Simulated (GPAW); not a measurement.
Entries from a set of simulations; values are calculated unless marked as measured.

```
! title: How MoS2 absorbs and reflects light
! method: DFT, PBE, plane-wave PAW (GPAW data sets), scalar-relativistic, RPA, optical limit (and 2 further levels or steps)
! program: GPAW 26.7.0
! settings of one run: response mesh 12×12×3, line width 0.15 eV, local field cutoff 50 eV, cutoff 500 eV, RPA kernel
! cost: 3 runs, 9.1 min in all on 1 thread of Arm Neoverse V1, shared host (the runs of this entry)
! notes: The database entry behind the starting cell differs from later determinations by our own check (about 0.3 % long). In this version of GPAW the matrix elements of the optical limit are incomplete, which can lower ε − 1 by up to a tenth where first-row anions or d states rule, and shift it by more in d metals. Excitons and phonon-assisted transitions are missing; PBE gaps are as a rule too small, which pulls the onset down and ε∞ up. Distinct maxima of Im ε, read by a parabola through the highest points, lie at 2.94 eV (22), 4.08 eV (15) and 10.59 eV (4.1) for E ∥ x.
! electronic dielectric constant ε∞, mean over x, y and z (by symmetry where fewer were run) (RPA): 11.1
! main peak of Im epsilon, first axis: 2.94 eV
CELL_PARAMETERS angstrom
3.16900 0.00000 0.00000
-1.58450 2.74443 0.00000
0.00000 0.00000 12.32400
ATOMIC_POSITIONS crystal
Mo 0.66667 0.33333 0.75000
Mo 0.33333 0.66667 0.25000
S 0.66667 0.33333 0.37700
S 0.33333 0.66667 0.87700
S 0.66667 0.33333 0.12300
S 0.33333 0.66667 0.62300
```

[Machine, clock and banner lines and Python warnings are left out of the logs.]

[Logs are printed without paths, hosts, clocks, repeated set-up lines and the standing remarks that a program may print on its own settings, such as how far it seeks lower states.]

[Hosts, paths, dates, database ids (printed as entryN), source tags and the programs' standing remarks are cut or masked in the printed files.]
